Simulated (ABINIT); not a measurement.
Two runs on KCaCl3 (Pm-3m).

```
K Ca Cl
1.0
     5.39352    0.00000    0.00000
     0.00000    5.39352    0.00000
     0.00000    0.00000    5.39352
K Ca Cl
1 1 3
Direct
  0.00000 0.00000 0.00000
  0.50000 0.50000 0.50000
  0.00000 0.50000 0.50000
  0.50000 0.00000 0.50000
  0.50000 0.50000 0.00000
```

The cell and positions are those that the Materials Project relaxed with its own functionals (PBE, PBE+U or r2SCAN), kept fixed.

The first (ABINIT, G0W0 on PBEsol, norm-conserving files, 2×2×2 mesh, 123 bands, screening to 106.1 eV, Godby-Needs plasmon pole) moved the gap on the mesh from 4.65 eV to 7.07 eV.

Q: What gap does the second give (ABINIT, evGW on PBEsol, norm-conserving files, 2×2×2 mesh, 123 bands, screening to 106.1 eV, Godby-Needs plasmon pole, carried to self-consistency)?

8.06 eV, that is +0.99 eV from the first. Updating W too weakens the screening and widens the gap further.

The 2×2×2 mesh is coarse for this cell, which bears on the long-range parts of exchange and screening.

This is the ideal cubic cell; many perovskites, halides above all, are cubic only on average, and local tilts or off-centring can widen the gap.

Wall times in the study that this comes from, which may hold more runs than are used here (ABINIT, PBEsol, KCaCl3, 5 atoms, cutoff 33 Ha), all on 4 MPI ranks of Arm Neoverse V1, shared host:

| run | k-mesh | bands | screening cutoff | frequencies | runs | wall time |
| --- | --- | --- | --- | --- | --- | --- |
| SCF | 4×4×4 | – | – | – | 1 | 38 s |
| states at fixed density | 2×2×2 | 135 | – | – | 1 | 48 s |
| screening | 2×2×2 | 123 | 3.9 Ha | plasmon pole | 1 | 28 s |
| G0W0 self-energy | 2×2×2 | 123 | 3.9 Ha | plasmon pole | 1 | 17 s |
| screening, one cycle | 2×2×2 | 123 | 3.9 Ha | plasmon pole | 6 | 11 to 20 s each |
| evGW self-energy, one cycle | 2×2×2 | 123 | 3.9 Ha | plasmon pole | 3 | 91 to 92 s each |

Each time is that of one step. Some steps read the files of earlier runs, which need not all be listed here.

[Paths, hosts, dates, memory and timing lines, banners, echoed tables and standing remarks are left out of the program output.]

[Logs are printed without paths, hosts, clocks, repeated set-up lines and the standing remarks that a program may print on its own settings, such as how far it seeks lower states.]

[Runs of the session that timed out or met a known fault of the program may be left out.]

[Hosts, paths, dates, database ids (printed as entryN), source tags and the programs' standing remarks are cut or masked in the printed files.]

[G0W0 gaps are taken among the corrected bands and points alone; a level outside them can change the order at an edge.]

[Where the unnamed code stands beside ABINIT at settings called matched, ABINIT's density can come from a denser mesh and the files from another edition; pairs whose starting gaps differed by over 0.03 eV were left out, so agreement reads better than it is.]
